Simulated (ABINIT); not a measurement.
# Zero-point renormalisation of the gap of NaHF2 by perturbation theory

How far do phonons shift the band edges of NaHF2, and how fast does the sum over wavevectors converge?

Calculated with ABINIT 10.8.3; DFT PBEsol, scalar-relativistic, plane waves, PseudoDojo norm-conserving pseudopotentials.

This is a report of a sequence of runs, with most program output left out.

### 1. Set-up

Symmetry: R-3m, No. 166, trigonal system. Conventional cell: a = 3.474 Å, b = 3.474 Å, c = 13.750 Å, α = 90.00°, β = 90.00°, γ = 120.00°. Nearest to Na lie 6 F at 2.32 Å. H has 2 F at 1.13 Å nearest. Nearest to F lie 1 H at 1.13 Å and 3 Na at 2.32 Å. Farther neighbours and most contacts between anions are not listed.

As a file:

```cif
data_structure
_symmetry_space_group_name_H-M 'R-3m:H'
_symmetry_Int_Tables_number 166
_cell_length_a 3.4740
_cell_length_b 3.4740
_cell_length_c 13.7500
_cell_angle_alpha 90.000
_cell_angle_beta 90.000
_cell_angle_gamma 120.000
_cell_volume 143.71
loop_
_atom_site_label
_atom_site_type_symbol
_atom_site_symmetry_multiplicity
_atom_site_Wyckoff_symbol
_atom_site_fract_x
_atom_site_fract_y
_atom_site_fract_z
_atom_site_occupancy
Na1 Na 3 a 0.00000 0.00000 0.00000 1
H1 H 3 b 0.66667 0.33333 0.83333 1
F1 F 6 c 0.66667 0.33333 0.75093 1
```

### 2. Relaxation

Band edges move by tens of meV for each per cent of volume, so cell and ions are relaxed before anything is read from the bands.

File relax.abi:

```
# relaxation
ionmov 2
optcell 2
ecutsm 0.5
dilatmx 1.08
ntime 40
tolmxf 2.0d-06
tolvrs 1.0d-14
prtwf 0
prtden 0
chksymtnons 0

# basis, mesh and filling
ecut 44.0
ngkpt 6 6 6
nshiftk 1
shiftk 0.0 0.0 0.0
istwfk *1
occopt 1
nband 12
nstep 100
diemac 9.0
prtebands 0
prtgsr 0

# cell and atoms
acell 3*1.0 Angstrom
rprim 
    1.737 1.00285742 4.58333333
    -1.737 1.00285742 4.58333333
    0.0 -2.00571484 4.58333333
ntypat 3
znucl 11 1 9
natom 4
typat 1 2 3 3
xred 
    0.0 0.0 0.0
    0.5 0.5 0.5
    0.4176 0.4176 0.4176
    0.5824 0.5824 0.5824
pp_dirpath "./pseudo"
pseudos "Na.upf, H.upf, F.upf"
```

On the command line:

```
OMP_NUM_THREADS=1 mpirun -n 4 abinit relax.abi > relax.log
```

The job ended after 5.8 min (4 MPI ranks of Arm Neoverse V1, shared host; peak memory 0.16 GiB; 23 min of CPU time).

Step by step:

| step | energy less that of the first step (eV) | largest force (eV/Å) | volume (Å³) |
| --- | --- | --- | --- |
| 1 | 0.0000 | 0.2039 | 47.90 |
| 2 | -0.0009 | 0.1094 | 47.94 |
| 3 | -0.0012 | 0.0213 | 47.96 |
| 4 | -0.0012 | 0.0132 | 47.95 |
| 5 | -0.0014 | 0.0136 | 47.81 |
| 6 | -0.0014 | 0.0076 | 47.76 |
| 7 | -0.0014 | 0.0017 | 47.74 |
| 8 | -0.0014 | 0.0073 | 47.75 |
| 9 | -0.0014 | 0.0144 | 47.78 |
| 10 | -0.0015 | 0.0143 | 47.82 |
| 11 | -0.0015 | 0.0067 | 47.87 |
| 12 | -0.0015 | 0.0012 | 47.87 |
| 13 | -0.0015 | 0.0000 | 47.87 |

| conventional cell, symmetrised | before | after | change |
| --- | --- | --- | --- |
| a (Å) | 3.474 | 3.479 | +0.1 % |
| b (Å) | 3.474 | 3.479 | +0.1 % |
| c (Å) | 13.750 | 13.706 | -0.3 % |
| volume (Å³/atom) | 11.98 | 11.97 | -0.1 % |

Numbers from this step:

```
free energy     : -2598.3954 eV
volume per atom : 11.97 Å³
pressure        : -2.01e-4 GPa
```

The relaxation ends with a largest force of 3.1e-5 eV/Å.

### 3. Ground state

The ground state, with its potential written out for the Sternheimer part of the self-energy.

File gs.abi:

```
# ground state
tolvrs 1.0d-16
prtden 1
prtwf 1

# basis, mesh and filling
ecut 44.0
ngkpt 6 6 6
nshiftk 1
shiftk 0.0 0.0 0.0
istwfk *1
occopt 1
nband 12
nstep 100
diemac 9.0
prtebands 0
prtgsr 0

# cell and atoms
acell 3*1.0 Angstrom
rprim 
    1.739254238 1.004158902 4.568529189
    -1.739254238 1.004158902 4.568529189
    0.0 -2.008317805 4.568529189
ntypat 3
znucl 11 1 9
natom 4
typat 1 2 3 3
xred 
    0.0 0.0 0.0
    0.5 0.5 0.5
    0.4168770824 0.4168770824 0.4168770824
    0.5831229176 0.5831229176 0.5831229176
pp_dirpath "./pseudo"
pseudos "Na.upf, H.upf, F.upf"

prtpot 1
```

On the command line:

```
OMP_NUM_THREADS=1 mpirun -n 4 abinit gs.abi > gs.log
```

The job ended after 42 s (4 MPI ranks; peak memory 0.14 GiB).

Numbers from this step:

| Quantity | Value |
| --- | --- |
| pressure | -0.004558 GPa |

The run ends at a pressure of 0.00 GPa.

### 4. Phonons and first-order potentials

Phonons and first-order potentials on the 3×3×3 mesh, with the field response for the long-range dipole terms.

File dfpt.abi:

```
ndtset 7

# common to the responses
getwfk_filepath "gso_WFK"
nqpt 1
kptopt 3
rfphon 1
rfatpol 1 4
rfdir 1 1 1
tolvrs 1.0d-08
prtpot 1
prtwf 0
prepgkk 0

# d/dk
qpt1 0.0 0.0 0.0
kptopt1 2
rfphon1 0
rfelfd1 2
iscf1 -3
tolvrs1 0.0
tolwfr1 1.0d-18
prtwf1 1
prtpot1 0

# zone centre: displacements and field
qpt2 0.0 0.0 0.0
kptopt2 2
rfelfd2 3
getddk2 1

# the other wavevectors
qpt3 0.3333333333 0.0 0.0
qpt4 0.3333333333 0.3333333333 0.0
qpt5 -0.3333333333 0.3333333333 0.0
qpt6 0.3333333333 0.3333333333 0.3333333333
qpt7 -0.3333333333 0.3333333333 0.3333333333
getwfq_filepath3 "gso_WFK"
getwfq_filepath4 "gso_WFK"
getwfq_filepath5 "gso_WFK"
getwfq_filepath6 "gso_WFK"
getwfq_filepath7 "gso_WFK"

# basis, mesh and filling
ecut 44.0
ngkpt 6 6 6
nshiftk 1
shiftk 0.0 0.0 0.0
istwfk *1
occopt 1
nband 12
nstep 100
diemac 9.0
prtebands 0
prtgsr 0

# cell and atoms
acell 3*1.0 Angstrom
rprim 
    1.739254238 1.004158902 4.568529189
    -1.739254238 1.004158902 4.568529189
    0.0 -2.008317805 4.568529189
ntypat 3
znucl 11 1 9
natom 4
typat 1 2 3 3
xred 
    0.0 0.0 0.0
    0.5 0.5 0.5
    0.4168770824 0.4168770824 0.4168770824
    0.5831229176 0.5831229176 0.5831229176
pp_dirpath "./pseudo"
pseudos "Na.upf, H.upf, F.upf"
```

On the command line:

```
OMP_NUM_THREADS=1 mpirun -n 4 abinit dfpt.abi > dfpt.log
```

Wall time 1.9 h (4 MPI ranks); peak memory 0.34 GiB; 7.6 h of CPU time.

ε∞:

```
1.67 0.00 0.00
0.00 1.67 0.00
0.00 0.00 1.85
```

The principal values of the ε∞ are 1.67, 1.67 and 1.85.

### 5. Bands for the sum, k-mesh 3×3×3

The sum over wavevectors needs wavefunctions at k + q, with a few empty bands.

File nscf3_22.abi:

```
# bands on the mesh of the sum
iscf -2
getden_filepath "gso_DEN"
tolwfr 1.0d-16
nbdbuf 4
prtwf 1

# basis, mesh and filling
ecut 44.0
ngkpt 3 3 3
nshiftk 1
shiftk 0.0 0.0 0.0
istwfk *1
occopt 1
nband 26
nstep 100
diemac 9.0
prtebands 0
prtgsr 0

# cell and atoms
acell 3*1.0 Angstrom
rprim 
    1.739254238 1.004158902 4.568529189
    -1.739254238 1.004158902 4.568529189
    0.0 -2.008317805 4.568529189
ntypat 3
znucl 11 1 9
natom 4
typat 1 2 3 3
xred 
    0.0 0.0 0.0
    0.5 0.5 0.5
    0.4168770824 0.4168770824 0.4168770824
    0.5831229176 0.5831229176 0.5831229176
pp_dirpath "./pseudo"
pseudos "Na.upf, H.upf, F.upf"
```

On the command line:

```
OMP_NUM_THREADS=1 mpirun -n 4 abinit nscf3_22.abi > nscf3_22.log
```

Elapsed: 9.2 s, on 4 MPI ranks; peak memory 0.1 GiB; 36 s of CPU time.

Numbers from this step:

- gap on the mesh of this run: 6.972 eV

### 6. The electron–phonon self-energy, k-mesh 3×3×3, fine mesh 3×3×3

The Fan–Migdal and Debye–Waller terms at the band edges. High empty bands enter by the Sternheimer equation, and the divergence of polar coupling at the zone centre is integrated analytically.

File eph_q3.abi:

```
# electron-phonon self-energy
optdriver 7
eph_task 4
getddb_filepath "merged_DDB"
getdvdb_filepath "merged_DVDB"
getwfk_filepath "nscf3_22o_WFK"
getpot_filepath "gso_POT"
ddb_ngqpt 3 3 3
eph_ngqpt_fine 3 3 3
eph_stern 1
eph_intmeth 1
zcut 0.01 eV
tmesh 0.0 100.0 9
gw_qprange 0
symsigma 1
eph_frohl_ntheta 12
nfreqsp 241
freqspmax 2.4 eV
prtphdos 0
mixprec 1
boxcutmin 1.1
tolwfr 1.0d-14

# basis, mesh and filling
ecut 44.0
ngkpt 3 3 3
nshiftk 1
shiftk 0.0 0.0 0.0
istwfk *1
occopt 1
nband 22
nstep 100
diemac 9.0
prtebands 0
prtgsr 0

# cell and atoms
acell 3*1.0 Angstrom
rprim 
    1.739254238 1.004158902 4.568529189
    -1.739254238 1.004158902 4.568529189
    0.0 -2.008317805 4.568529189
ntypat 3
znucl 11 1 9
natom 4
typat 1 2 3 3
xred 
    0.0 0.0 0.0
    0.5 0.5 0.5
    0.4168770824 0.4168770824 0.4168770824
    0.5831229176 0.5831229176 0.5831229176
pp_dirpath "./pseudo"
pseudos "Na.upf, H.upf, F.upf"
```

File mrgddb.in:

```
merged_DDB
merged
6
dfpto_DS2_DDB
dfpto_DS3_DDB
dfpto_DS4_DDB
dfpto_DS5_DDB
dfpto_DS6_DDB
dfpto_DS7_DDB
```

File mrgdv.in:

```
merged_DVDB
merged
30
dfpto_DS2_POT1
dfpto_DS2_POT4
dfpto_DS2_POT7
dfpto_DS3_POT1
dfpto_DS3_POT2
dfpto_DS3_POT4
dfpto_DS3_POT5
dfpto_DS3_POT7
dfpto_DS3_POT8
dfpto_DS4_POT1
dfpto_DS4_POT3
dfpto_DS4_POT4
dfpto_DS4_POT6
dfpto_DS4_POT7
dfpto_DS4_POT9
dfpto_DS5_POT1
dfpto_DS5_POT3
dfpto_DS5_POT4
dfpto_DS5_POT6
dfpto_DS5_POT7
dfpto_DS5_POT9
dfpto_DS6_POT1
dfpto_DS6_POT4
dfpto_DS6_POT7
dfpto_DS7_POT1
dfpto_DS7_POT2
dfpto_DS7_POT4
dfpto_DS7_POT5
dfpto_DS7_POT7
dfpto_DS7_POT8
```

On the command line:

```
OMP_NUM_THREADS=1 mpirun -n 4 abinit eph_q3.abi > eph_q3.log
```

The job ended after 7.4 s (4 MPI ranks; peak memory 0.12 GiB; 29 s of CPU time).

Bands 1 to 12 are filled; E_QP and Z are left blank where the level sits near a pole and the linearised equation fails. Self energy, by row:

| T (K) | k1 | k2 | k3 | band | E_KS (eV) | E_QP (eV) | E_QP - E_KS (eV) | Re Sigma(E_KS) (eV) | Im Sigma(E_KS) (eV) | Z | Fan-Migdal (eV) | Debye-Waller (eV) |
| --- | --- | --- | --- | --- | --- | --- | --- | --- | --- | --- | --- | --- |
| 0 | 0.3333 | 0.3333 | 0.3333 | 11 | -3.488 | - | - | 1.28 | -0.038 | - | -11.54 | 12.82 |
| 0 | 0.3333 | 0.3333 | 0.3333 | 12 | -3.488 | - | - | 1.28 | -0.038 | - | -11.54 | 12.82 |
| 0 | 0.3333 | 0.3333 | 0.3333 | 13 | 4.568 | 4.214 | -0.354 | -0.703 | -0.013 | 0.503 | -1.943 | 1.24 |
| 300 | 0.3333 | 0.3333 | 0.3333 | 11 | -3.488 | - | - | 1.469 | -0.077 | - | -49.55 | 51.02 |
| 300 | 0.3333 | 0.3333 | 0.3333 | 12 | -3.488 | - | - | 1.469 | -0.077 | - | -49.55 | 51.02 |
| 300 | 0.3333 | 0.3333 | 0.3333 | 13 | 4.568 | - | - | -0.736 | -0.029 | - | -5.22 | 4.484 |
| 600 | 0.3333 | 0.3333 | 0.3333 | 11 | -3.488 | - | - | 1.81 | -0.159 | - | -97.99 | 99.8 |
| 600 | 0.3333 | 0.3333 | 0.3333 | 12 | -3.488 | - | - | 1.81 | -0.159 | - | -97.99 | 99.8 |
| 600 | 0.3333 | 0.3333 | 0.3333 | 13 | 4.568 | - | - | -0.796 | -0.054 | - | -9.518 | 8.723 |
| 0 | 0 | 0 | 0 | 12 | -3.644 | - | - | 1.111 | -0.202 | - | -9.829 | 10.94 |
| 0 | 0 | 0 | 0 | 13 | 3.484 | 2.821 | -0.663 | -0.7 | 0 | 0.946 | -0.805 | 0.105 |
| 300 | 0 | 0 | 0 | 12 | -3.644 | - | - | 1.329 | -0.285 | - | -37.78 | 39.11 |
| 300 | 0 | 0 | 0 | 13 | 3.484 | 2.809 | -0.675 | -0.748 | -0.001 | 0.902 | -1.07 | 0.321 |
| 600 | 0 | 0 | 0 | 12 | -3.644 | - | - | 1.716 | -0.446 | - | -74.22 | 75.94 |
| 600 | 0 | 0 | 0 | 13 | 3.484 | 2.783 | -0.701 | -0.828 | -0.002 | 0.847 | -1.434 | 0.606 |

Non-adiabatic Allen-Heine-Cardona theory, fixed cell. Table of shift of the fundamental gap, on the mass shell by temperature:

| temperature (K) | shift of the fundamental gap, on the mass shell (meV) |
| --- | --- |
| 0 | -1980 |
| 100 | -2008 |
| 200 | -2100 |
| 300 | -2217 |
| 400 | -2348 |
| 500 | -2488 |
| 600 | -2638 |
| 700 | -2794 |
| 800 | -2958 |

### 7. Self-energy, k-mesh 6×6×6, fine mesh 6×6×6

A denser mesh for the sum, with the potentials interpolated from the coarse one.

eph_q6.abi, as its differences from eph_q3.abi of step 6:

```diff
@@ -5,6 +5,6 @@
 getdvdb_filepath "merged_DVDB"
-getwfk_filepath "nscf3_22o_WFK"
+getwfk_filepath "nscf6_22o_WFK"
 getpot_filepath "gso_POT"
 ddb_ngqpt 3 3 3
-eph_ngqpt_fine 3 3 3
+eph_ngqpt_fine 6 6 6
 eph_stern 1
@@ -25,3 +25,3 @@
 ecut 44.0
-ngkpt 3 3 3
+ngkpt 6 6 6
 nshiftk 1
```

On the command line:

```
OMP_NUM_THREADS=1 mpirun -n 4 abinit eph_q6.abi > eph_q6.log
```

Elapsed: 17 s, on 4 MPI ranks; peak memory 0.16 GiB; 70 s of CPU time.

Bands 1 to 12 are filled; E_QP and Z are left blank where the level sits near a pole and the linearised equation fails. Self energy, by row:

| T (K) | k1 | k2 | k3 | band | E_KS (eV) | E_QP (eV) | E_QP - E_KS (eV) | Re Sigma(E_KS) (eV) | Im Sigma(E_KS) (eV) | Z | Fan-Migdal (eV) | Debye-Waller (eV) |
| --- | --- | --- | --- | --- | --- | --- | --- | --- | --- | --- | --- | --- |
| 0 | 0.5 | 0.5 | 0.5 | 11 | -3.444 | - | - | 1.027 | -0.026 | - | -12.15 | 13.18 |
| 0 | 0.5 | 0.5 | 0.5 | 12 | -3.444 | - | - | 1.027 | -0.026 | - | -12.15 | 13.18 |
| 0 | 0.5 | 0.5 | 0.5 | 13 | 5.24 | 5.029 | -0.211 | -0.355 | -0.007 | 0.594 | -2.189 | 1.833 |
| 300 | 0.5 | 0.5 | 0.5 | 11 | -3.444 | - | - | 1.247 | -0.128 | - | -51.93 | 53.17 |
| 300 | 0.5 | 0.5 | 0.5 | 12 | -3.444 | - | - | 1.247 | -0.128 | - | -51.93 | 53.17 |
| 300 | 0.5 | 0.5 | 0.5 | 13 | 5.24 | - | - | -0.4 | -0.012 | - | -7.449 | 7.048 |
| 600 | 0.5 | 0.5 | 0.5 | 11 | -3.444 | - | - | 1.641 | -0.34 | - | -102.4 | 104.1 |
| 600 | 0.5 | 0.5 | 0.5 | 12 | -3.444 | - | - | 1.641 | -0.34 | - | -102.4 | 104.1 |
| 600 | 0.5 | 0.5 | 0.5 | 13 | 5.24 | - | - | -0.486 | -0.025 | - | -14.24 | 13.76 |
| 0 | 0 | 0 | 0 | 12 | -3.644 | - | - | 1.001 | -0.445 | - | -10.34 | 11.34 |
| 0 | 0 | 0 | 0 | 13 | 3.484 | 3.079 | -0.405 | -0.464 | -0.001 | 0.874 | -0.571 | 0.108 |
| 300 | 0 | 0 | 0 | 12 | -3.644 | - | - | 1.093 | -0.674 | - | -41.58 | 42.67 |
| 300 | 0 | 0 | 0 | 13 | 3.484 | 3.056 | -0.428 | -0.523 | -0.002 | 0.819 | -0.872 | 0.349 |
| 600 | 0 | 0 | 0 | 12 | -3.644 | - | - | 1.266 | -1.122 | - | -81.77 | 83.03 |
| 600 | 0 | 0 | 0 | 13 | 3.484 | 3.039 | -0.445 | -0.628 | -0.004 | 0.708 | -1.29 | 0.662 |

Non-adiabatic Allen-Heine-Cardona theory, fixed cell. Table of shift of the fundamental gap, on the mass shell by temperature:

| temperature (K) | shift of the fundamental gap, on the mass shell (meV) |
| --- | --- |
| 0 | -1491 |
| 100 | -1521 |
| 200 | -1630 |
| 300 | -1770 |
| 400 | -1926 |
| 500 | -2093 |
| 600 | -2269 |
| 700 | -2454 |
| 800 | -2647 |

On the mass shell the zero-point shift moves by +489 meV from the mesh before. The band edge has moved to another point of the mesh, so part of the change comes from another state.

### 8. The electron–phonon self-energy, k-mesh 9×9×9, fine mesh 9×9×9

eph_q9.abi, as its differences from eph_q6.abi of step 7:

```diff
@@ -5,6 +5,6 @@
 getdvdb_filepath "merged_DVDB"
-getwfk_filepath "nscf6_22o_WFK"
+getwfk_filepath "nscf9_22o_WFK"
 getpot_filepath "gso_POT"
 ddb_ngqpt 3 3 3
-eph_ngqpt_fine 6 6 6
+eph_ngqpt_fine 9 9 9
 eph_stern 1
@@ -25,3 +25,3 @@
 ecut 44.0
-ngkpt 6 6 6
+ngkpt 9 9 9
 nshiftk 1
```

On the command line:

```
OMP_NUM_THREADS=1 mpirun -n 4 abinit eph_q9.abi > eph_q9.log
```

Wall time 58 s (4 MPI ranks); peak memory 0.24 GiB; 3.8 min of CPU time.

Bands 1 to 12 are filled; E_QP and Z are left blank where the level sits near a pole and the linearised equation fails. Self energy, by row:

| T (K) | k1 | k2 | k3 | band | E_KS (eV) | E_QP (eV) | E_QP - E_KS (eV) | Re Sigma(E_KS) (eV) | Im Sigma(E_KS) (eV) | Z | Fan-Migdal (eV) | Debye-Waller (eV) |
| --- | --- | --- | --- | --- | --- | --- | --- | --- | --- | --- | --- | --- |
| 0 | 0.4444 | 0.4444 | 0.4444 | 11 | -3.449 | - | - | 1.02 | -0.039 | - | -12.22 | 13.24 |
| 0 | 0.4444 | 0.4444 | 0.4444 | 12 | -3.449 | - | - | 1.02 | -0.039 | - | -12.22 | 13.24 |
| 0 | 0.4444 | 0.4444 | 0.4444 | 13 | 5.122 | - | - | -0.269 | -0.034 | - | -2.011 | 1.742 |
| 300 | 0.4444 | 0.4444 | 0.4444 | 11 | -3.449 | - | - | 1.29 | -0.148 | - | -53.23 | 54.52 |
| 300 | 0.4444 | 0.4444 | 0.4444 | 12 | -3.449 | - | - | 1.29 | -0.148 | - | -53.23 | 54.52 |
| 300 | 0.4444 | 0.4444 | 0.4444 | 13 | 5.122 | - | - | -0.301 | -0.043 | - | -7.197 | 6.895 |
| 600 | 0.4444 | 0.4444 | 0.4444 | 11 | -3.449 | - | - | 1.785 | -0.37 | - | -105 | 106.8 |
| 600 | 0.4444 | 0.4444 | 0.4444 | 12 | -3.449 | - | - | 1.785 | -0.37 | - | -105 | 106.8 |
| 600 | 0.4444 | 0.4444 | 0.4444 | 13 | 5.122 | - | - | -0.366 | -0.063 | - | -13.83 | 13.47 |
| 0 | 0 | 0 | 0 | 12 | -3.644 | - | - | 1.039 | -0.431 | - | -10.4 | 11.44 |
| 0 | 0 | 0 | 0 | 13 | 3.484 | 3.166 | -0.318 | -0.4 | -0.003 | 0.794 | -0.509 | 0.108 |
| 300 | 0 | 0 | 0 | 12 | -3.644 | - | - | 1.185 | -0.623 | - | -43.22 | 44.41 |
| 300 | 0 | 0 | 0 | 13 | 3.484 | 3.149 | -0.335 | -0.47 | -0.004 | 0.714 | -0.832 | 0.362 |
| 600 | 0 | 0 | 0 | 12 | -3.644 | - | - | 1.453 | -0.996 | - | -85.06 | 86.51 |
| 600 | 0 | 0 | 0 | 13 | 3.484 | 3.128 | -0.356 | -0.594 | -0.007 | 0.6 | -1.282 | 0.687 |

Non-adiabatic Allen-Heine-Cardona theory, fixed cell. Table of shift of the fundamental gap, on the mass shell by temperature:

| temperature (K) | shift of the fundamental gap, on the mass shell (meV) |
| --- | --- |
| 0 | -1420 |
| 100 | -1454 |
| 200 | -1585 |
| 300 | -1760 |
| 400 | -1955 |
| 500 | -2162 |
| 600 | -2379 |
| 700 | -2603 |
| 800 | -2833 |

On the mass shell the zero-point shift moves by +71 meV from the mesh before. The band edge has moved to another point of the mesh, so part of the change comes from another state.

### 9. The electron–phonon self-energy, k-mesh 12×12×12, fine mesh 12×12×12

eph_q12.abi, as its differences from eph_q9.abi of step 8:

```diff
@@ -5,6 +5,6 @@
 getdvdb_filepath "merged_DVDB"
-getwfk_filepath "nscf9_22o_WFK"
+getwfk_filepath "nscf12_22o_WFK"
 getpot_filepath "gso_POT"
 ddb_ngqpt 3 3 3
-eph_ngqpt_fine 9 9 9
+eph_ngqpt_fine 12 12 12
 eph_stern 1
@@ -25,3 +25,3 @@
 ecut 44.0
-ngkpt 9 9 9
+ngkpt 12 12 12
 nshiftk 1
```

On the command line:

```
OMP_NUM_THREADS=1 mpirun -n 4 abinit eph_q12.abi > eph_q12.log
```

It took 81 s on 4 MPI ranks; peak memory 0.4 GiB; 5.4 min of CPU time.

Bands 1 to 12 are filled; E_QP and Z are left blank where the level sits near a pole and the linearised equation fails. Self energy, by row:

| T (K) | k1 | k2 | k3 | band | E_KS (eV) | E_QP (eV) | E_QP - E_KS (eV) | Re Sigma(E_KS) (eV) | Im Sigma(E_KS) (eV) | Z | Fan-Migdal (eV) | Debye-Waller (eV) |
| --- | --- | --- | --- | --- | --- | --- | --- | --- | --- | --- | --- | --- |
| 0 | 0.5 | 0.5 | 0.5 | 11 | -3.444 | - | - | 1 | -0.041 | - | -12.28 | 13.28 |
| 0 | 0.5 | 0.5 | 0.5 | 12 | -3.444 | - | - | 1 | -0.041 | - | -12.28 | 13.28 |
| 0 | 0.5 | 0.5 | 0.5 | 13 | 5.24 | 4.819 | -0.422 | -0.716 | -0.388 | 0.589 | -2.57 | 1.854 |
| 300 | 0.5 | 0.5 | 0.5 | 11 | -3.444 | -2.414 | 1.03 | 1.237 | -0.2 | 0.833 | -54.18 | 55.41 |
| 300 | 0.5 | 0.5 | 0.5 | 12 | -3.444 | -2.414 | 1.03 | 1.237 | -0.2 | 0.833 | -54.18 | 55.41 |
| 300 | 0.5 | 0.5 | 0.5 | 13 | 5.24 | - | - | -0.743 | -0.415 | - | -8.231 | 7.487 |
| 600 | 0.5 | 0.5 | 0.5 | 11 | -3.444 | - | - | 1.664 | -0.524 | - | -106.9 | 108.6 |
| 600 | 0.5 | 0.5 | 0.5 | 12 | -3.444 | - | - | 1.664 | -0.524 | - | -106.9 | 108.6 |
| 600 | 0.5 | 0.5 | 0.5 | 13 | 5.24 | - | - | -0.8 | -0.475 | - | -15.43 | 14.63 |
| 0 | 0 | 0 | 0 | 12 | -3.644 | - | - | 1.047 | -0.465 | - | -10.42 | 11.47 |
| 0 | 0 | 0 | 0 | 13 | 3.484 | 3.212 | -0.272 | -0.375 | -0.004 | 0.725 | -0.484 | 0.109 |
| 300 | 0 | 0 | 0 | 12 | -3.644 | - | - | 1.213 | -0.688 | - | -44.15 | 45.36 |
| 300 | 0 | 0 | 0 | 13 | 3.484 | 3.209 | -0.276 | -0.456 | -0.007 | 0.605 | -0.825 | 0.369 |
| 600 | 0 | 0 | 0 | 12 | -3.644 | - | - | 1.521 | -1.122 | - | -86.9 | 88.42 |
| 600 | 0 | 0 | 0 | 13 | 3.484 | 3.172 | -0.312 | -0.602 | -0.02 | 0.519 | -1.303 | 0.701 |

Non-adiabatic Allen-Heine-Cardona theory, fixed cell. Shift of the fundamental gap, on the mass shell against temperature:

| temperature (K) | shift of the fundamental gap, on the mass shell (meV) |
| --- | --- |
| 0 | -1375 |
| 100 | -1407 |
| 200 | -1530 |
| 300 | -1693 |
| 400 | -1873 |
| 500 | -2065 |
| 600 | -2266 |
| 700 | -2474 |
| 800 | -2687 |

On the mass shell the zero-point shift moves by +45 meV from the mesh before. The band edge has moved to another point of the mesh, so part of the change comes from another state.

### 10. Bands for the sum, k-mesh 18×18×18

The geometry of step 5 again, with the k-mesh changed.

nscf18_22.abi, as its differences from nscf3_22.abi of step 5:

```diff
@@ -9,3 +9,3 @@
 ecut 44.0
-ngkpt 3 3 3
+ngkpt 18 18 18
 nshiftk 1
```

The mesh is denser.

On the command line:

```
OMP_NUM_THREADS=1 mpirun -n 4 abinit nscf18_22.abi > nscf18_22.log
```

Wall time 9 min (4 MPI ranks); peak memory 0.36 GiB.

Numbers from this step:

* gap on the mesh of this run: 6.928 eV

(Continued in part 2 of 2.)

[Launcher and loader lines and one remark on files are left out of these logs.]

[Logs are printed without paths, hosts, clocks, repeated set-up lines and the standing remarks that a program may print on its own settings, such as how far it seeks lower states.]

[Hosts, paths, dates, database ids (printed as entryN), source tags and the programs' standing remarks are cut or masked in the printed files.]
